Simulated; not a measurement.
# N_i (6-fold void) in AlN (F-43m), charge −3, part 2 of 2

Aim: the structure, spin and electronic states of N_i (6-fold void) in AlN (F-43m) with charge −3. The model is a cell of 54 host atoms with 1 N put in.

Plane-wave PAW DFT, r2SCAN; relaxation and single points of a defect supercell at fixed charge in a uniform background.

So far: The starting structure; Relaxing the atoms, r2SCAN.

**3. Single point**

Level of this step: plane-wave PAW DFT, r2SCAN; single point of a charged defect supercell on the structure relaxed with r2SCAN; PAW set soft_1.

Defect states can disperse in a cell of this size, so the energy is taken again at a 2×2×2 shifted mesh, on the relaxed structure. This run also reports how far each state near the gap is spread.

The sampling is now a 2×2×2 shifted mesh.

qm3.point/input.yaml reads:

```yaml
crystal:
  checkpoint: "../qm3.relax.run"
  host: checkpoint
total_charge: -3
basis:
  ecutwfc: 500
  xc_grid: 2
hamiltonian:
  xc: r2scan
  pseudopotentials: { kind: paw, paw: { folder: soft_1 } }
kpoints:
  mp_grid: { grid: [2, 2, 2], shift: [0.5, 0.5, 0.5] }
scf:
  occupations: { method: fermi_dirac, width: 0.01 }
  max_iter: 100
output:
  forces: true
  eigenvalues: true
  charged_corrections:
    epsilon: 4.64
    static_epsilon: 8.51
    defect_position: [0.875, 0.208333, 0.208333]
  eigenstates: { localisation: true }
  populations: true
  band_densities: [{ bands: [v1, v1] }, { bands: [c1, c1] }]
  write_density: true
  write_potential: true
  volumetric_format: npy
  elf: true
checkpoint:
  read: "../qm3.relax.run"
  write: "../qm3.point.run"
  compress: false
  write_wavefunctions: false
  write_every: 100000
```

The run is started by

```
$ dft run input.yaml --threads 4 --pin off --max-ram 7536MiB --backend cpu --events-out ev --progress --plain --runs-dir out
```

Numbers of over 12 decimals in the logs are rounded to 6 here.

Output:

```text
[...]
Warning: at least one further symmetry operation maps every atom of the structure, as the run holds it, onto an atom to within 3.73e-5 (fractional), and is not used: no operation is sought that the atoms, as the run holds them, miss by more than 2.00e-5, [...]
crystal.checkpoint: the structure is that of <dir>, a `relax` run, at its step 11: its result, under r2scan at a charge of -3 e; 55 atoms read, 0 with a starting moment; crystal.structure_sha256 for this input is
[...]
Crystal: 55 atoms, lattice volume = 563.102 Å³
Basis set: ecut = 500 eV, 14331 PW (Γ), exchange–correlation on 144×144×144 points (8 copies of the dense FFT grid, shifted against one another)
Bands: 167, of which v1, the nominal top of the filled ones, is band 112 counted from 1 (111 counted from 0)
Symmetry: 1 space group operations
[...]
k-points: 4 of 8 (time reversal used)
[...]
SCF iter   7: F=-25417.734849 eV  HF=-25417.734849 eV  |F-HF|=5.82e-9  |Δ(HF+E_count)|=   1.30e-8  Δρ=1.50e-6  dr2=1.24e-8  dr2_τ=1.64e-9  ethr=4.46e-11  ⟨swp⟩=21.2  Hψ=5009  notcnv=0
SCF 1 converged in 7 iterations: F = -25417.734849 eV  dr2 = 1.24e-8
[...]
SCF converged after 7 iterations
Free energy (F): -25417.734849 eV
[...]
Internal energy: -25417.734849 eV  (E = F + TS)
E sigma→0 (E₀):  -25417.734849 eV
Fermi energy:    10.278374 eV
[...]
--- Forces (eV/Å), atoms counted from 1 ---
  atom   1  Al     0.06525654     0.02035256     0.02084806
  atom   2  N     -0.08743323    -0.07754235    -0.07834000
  atom   3  Al     0.09357699    -0.06790929     0.09226416
  [... 3 atoms left out ...]
  atom   7  Al     0.09179010     0.09139954    -0.06606270
  [... 1 atom left out ...]
  atom   9  Al    -0.03656591    -0.03684585    -0.03748502
  [... 28 atoms left out ...]
  atom  38  N     -0.08178981    -0.08239753    -0.08187573
  [... 1 atom left out ...]
  atom  40  N     -0.07607476    -0.07669160    -0.08432225
  [... 2 atoms left out ...]
  atom  43  Al     0.02112898     0.06460403     0.02092054
  atom  44  N     -0.07703477    -0.08862906    -0.07845167
  atom  45  Al    -0.06745550     0.09306608     0.09161494
  [... 9 atoms left out ...]
  atom  55  N     -0.00919900    -0.00936397    -0.01156208
  max |Σ_I F_I| component: 3.16e-2 eV/Å
--- Charged-cell corrections in eV (Makov–Payne, q = -3.000 e, ε = 4.640 of the electrons, 8.510 with the ions) ---
[...]
E_corr1          = +4.884539  (monopole, q²α_M/2εL)
  F Makov-Payne    = n/a  (the rows are of the electrons' constant alone; dft place-levels tells what screens the charge)
[...]
--- Band table (eV) ---
[...]
[... further k-points left out ...]
--- Löwdin populations: 55 sites ---
  site symbol       q [e]
     0     Al      1.9242
     1      N      6.0691
     2     Al      1.9010
  [... 3 atoms left out ...]
     6     Al      1.9010
  [... 1 atom left out ...]
     8     Al      1.9004
  [... 28 atoms left out ...]
    37      N      6.0680
  [... 1 atom left out ...]
    39      N      6.0690
  [... 2 atoms left out ...]
    42     Al      1.9243
    43      N      6.0691
    44     Al      1.9010
  [... 9 atoms left out ...]
    54      N      6.2982
  spilling = 0.008830 (of n_electrons = 224.000000)
--- Band densities, each state counted as filled ---
  window                                       electrons  max residual (eV)  cut levels
  bands: [v1, v1]                               2.000000             1.3e-9           1
  bands: [c1, c1]                               2.000000             1.7e-4           0
```

The job ended after 50 s (4 threads of Intel Xeon Platinum 8259CL at 2.50GHz (Skylake/Cascade Lake), shared host; peak memory 2.6 GiB; 2.9 min of CPU time).

Under r2SCAN at a 2×2×2 shifted mesh the largest force component on this structure is 0.09 eV/Å.

States next to the filling edge at the first k-point, on the run's own zero (eigenstates.tsv). The participation number counts the atoms that a state is spread over, of 55; bands count from 0.

```
spin  band  energy (eV)  occupation  participation  largest share on  share
both   106        6.836        2.00           10.3               N40   0.17
both   107        7.083        2.00           12.2                N2   0.16
both   108        7.083        2.00           12.2               N28   0.17
both   109        9.118        2.00            4.4               N55   0.45
both   110        9.218        2.00            4.7               N55   0.43
both   111        9.219        2.00            4.7               N55   0.43
both   112       11.754        0.00           44.7              Al37   0.03
both   113       11.976        0.00           48.9              Al37   0.04
both   114       11.976        0.00           48.9              Al37   0.04
both   115       12.157        0.00           51.1               N36   0.03
both   116       12.709        0.00           47.3              Al15   0.04
```

Under r2SCAN at the first k-point of a 2×2×2 shifted mesh, the highest filled state is spread over 5 of 55 atoms, and the lowest empty one, 2.54 eV above it, is spread over 45 of 55 atoms.

Valence electrons by atom (Löwdin), nearest atoms first, with the excess over far atoms of the same element, which can also hold differences between inequivalent host sites (the log counts sites from 0):

| atom | distance from the centre (Å) | electrons | excess |
| --- | --- | --- | --- |
| N55 | 0.93 | 6.298 | 0.222 |
| Al45 | 1.69 | 1.901 | -0.019 |
| Al7 | 1.69 | 1.901 | -0.019 |
| Al3 | 1.69 | 1.901 | -0.019 |
| N44 | 2.02 | 6.069 | -0.007 |
| N40 | 2.03 | 6.069 | -0.007 |
| N2 | 2.03 | 6.069 | -0.007 |
| Al9 | 2.68 | 1.900 | -0.020 |

Smooth density of the highest filled band in the ac plane at fractional y = 0.208, through the centre, with atoms of N within 0.45 Å of it.

Ten steps, logarithmic in the rise over the least value, from '_' (0.00 Å⁻³) to '@' (0.48 Å⁻³), each cell a mean:
```
__....______________________________________________
____________________________________________________
____________________________________________________
____________________________________________________
____________________________________________________
____________________________________________________
____________________________________________________
____________________________________________________
____________________________________________________
____________________________________________________
____________________________________________________
____________________________________________________
..__________________________________________________
....______________________________....__..::::::..__
......____________________________....__::--==++==::
--......__________________________....__::++**####++
++--____________________________________--++%%@@@@%%
##==::__________________________________::++%%@@@@@@
##++--__________________________________..--**%%@@@@
**==--..__________________________________..==**####
==--::______________________________________..--==++
....____________________________________________....
......______________________________________________
........____________________________________________
```
Columns run along a (9.3 Å), rows up along c (9.3 Å). Atoms in or near the plane, at fractional coordinates: N at (0.92, 0.25).

Smooth density of the lowest empty band in the ac plane at fractional y = 0.208, through the centre, with atoms of N within 0.45 Å of it.

Ten steps, logarithmic in the rise over the least value, from '_' (0.01 × 1e-2 Å⁻³) to '@' (2.38 × 1e-2 Å⁻³), each cell a mean:
```
++--::==++**######**++++##%%@@@@@@%%**==++**######**
**++----++**######**++++**%%@@@@@@%%##++==++**######
**++--::==++**##****++==++##%%@@@@%%##**====++**####
**++--::::==++****++==----++**%%%%%%##**--::--++****
++==--::::--====++++==::..::==**####**++--..::--==++
==----==++++++==--------::--==++++++======--------==
--::==**########++----======++++++==--==++++++++++==
==--++##%%%%@@%%%%**----++++********++++**####****++
++--++##%%@@@@@@@@%%++--++****####**++++**########**
**====**%%@@@@@@@@%%**====++**####****====**########
**++--==**%%@@@@@@%%##++--==****##**++==--==++**####
**++--::==**%%%%@@%%##++----==++****++==::..==++****
++==--::::==**##%%##**==::::--====++==--..__..--==++
==--::::----==++++++==----------::------..____..::--
--::::--==++====----::--==++++++--::::::..____..::::
::----==++******++==--==++******++==--::..__..--==--
--::--++****####**++====++**####****==--::::==++++++
==::::==++**######**==--==**######**++==::--++##**++
::....::==**######**++----++**######**==::::==**##++
..______::==**####**++--..--++**##****==::..::==++==
..______..::==**##**++--::::--++****++==::....::::::
::::::::------==++**++======++====++++==----------::
------====++++++++==--==****##**++==--==++++++++====
==::--==++********++--++##%%%%%%##**====++********++
```
Columns run along a (9.3 Å), rows up along c (9.3 Å). Atoms in or near the plane, at fractional coordinates: N at (0.92, 0.25).

ELF in the ac plane at fractional y = 0.208, through the centre, with atoms of N within 0.45 Å of it. It is the smooth field of the valence electrons, not physical close to the nuclei.

Ten even steps from '0' (0.03) to '9' (0.85), each cell a mean:
```
57764100357753101467641002
12332100012221000112211000
00000000000000000000000000
20000002210000012210000012
63100013652000015642000025
98410014897300016886200037
99841004899730015999510027
89973002699852003799841015
56763101357752001467641002
12221000012221000112221000
00000000000000000000000000
20000002210000013210000013
64100013652000025641000015
88410014887300026872011114
59841004899730016984146632
25873002699852014784268985
52354101367752002453269889
84111000012221000111158758
96200000000000000000026888
86200001210000012210002688
43100013552000014641000134
22100014897300016885200012
67530004899730016999510014
89963002699962004899841015
```
Columns run along a (9.3 Å), rows up along c (9.3 Å). Atoms in or near the plane, at fractional coordinates: N at (0.92, 0.25).

From the caveats of place-levels on the r2SCAN run of this state at a 2×2×2 shifted mesh, each cut to its opening words:

- charge −3: it parts from the run at its places by a charge that spreads by about 1.4 Å along one vector (1.3 Å or more is wide), by its potential at epsilon 4.64, taken [...]
- charge −3: a band-filling correction moves a carrier to the host's band edge, which changes its energy by -0.007 eV
- charge −3: its alignment with the host at atomic sites is doubtful: the mean over the far sites moves by +0.0836 eV from their farther parts to their nearer, more than [...]
- charge −3: the far atoms show a dipole or second moment of the defect's charge, for which the correction takes or leaves out 0.206 eV: further moments aren't read, and [...]
- charge −3: its displacements don't fall off away from the defect: farther atoms stand 0.014 Å off the host's places

**4. What came out**

```json
{"charge": "−3", "total moment": "none, the run has no spin polarisation", "energy gained in the first finished relaxation of this state as set up": "10.11 eV, from the start as set up", "largest displacement from the places given at the start": "0.93 Å", "neighbours of N55": "Al 1.75, Al 1.75, Al 1.75, Al 1.76, N 2.41, N 2.41, N 2.41, N 2.42, N 2.42, N 2.42 Å", "highest filled state at the first k-point": "spread over 5 of 55 atoms", "lowest empty state at the first k-point": "2.54 eV above it, spread over 45 of 55 atoms"}
```

**Reading.** At charge −3 the cell relaxes by 10.11 eV from its start (a figure that depends in part on that start) in its first finished relaxation; after the last one (r2SCAN) atoms stand up to 0.93 Å from the places given at the start; at the first k-point the highest filled state is spread over 5 of 55 atoms and the lowest empty one lies 2.54 eV above it. place-levels (r2SCAN) holds charge −3 at 0 μB (lowest) and 2 μB (1.43 eV over the lowest), and puts (−2/−3) at 4.34 eV (with band filling) above the valence top, with a gap of 3.92 eV. The energy fell by 10.108 eV from the randomly displaced start; against the sites as typed, N55 ends farthest off, by 0.93 Å, once the mean shift is taken out. N55 ends 0.93 Å from where it was put, so the defect's name tells the start alone. Against a neutral run at the same places, place-levels reads the difference in charge as wide (1.39 Å where it is widest against the cell, wide from 1.31 Å); the carrier so read can be that of either run. Under r2SCAN at a 2×2×2 shifted mesh, the place-levels run that reads this state adds a band-filling term of -0.01 eV, which it does where it finds carriers beyond a band edge of the host. Limits: r2SCAN makes the gap too small and tends to spread out bound carriers.

[Logs are printed without paths, hosts, clocks, repeated set-up lines and the standing remarks that a program may print on its own settings, such as how far it seeks lower states.]

[Hosts, paths, dates, database ids (printed as entryN), source tags and the programs' standing remarks are cut or masked in the printed files.]

[A defect's name tells the site on which it was built; relaxed atoms can leave that site.]

[For some hosts the program warned that the k-mesh of the response run may be too coarse for force constants and the static dielectric constant; such warnings are not shown here.]
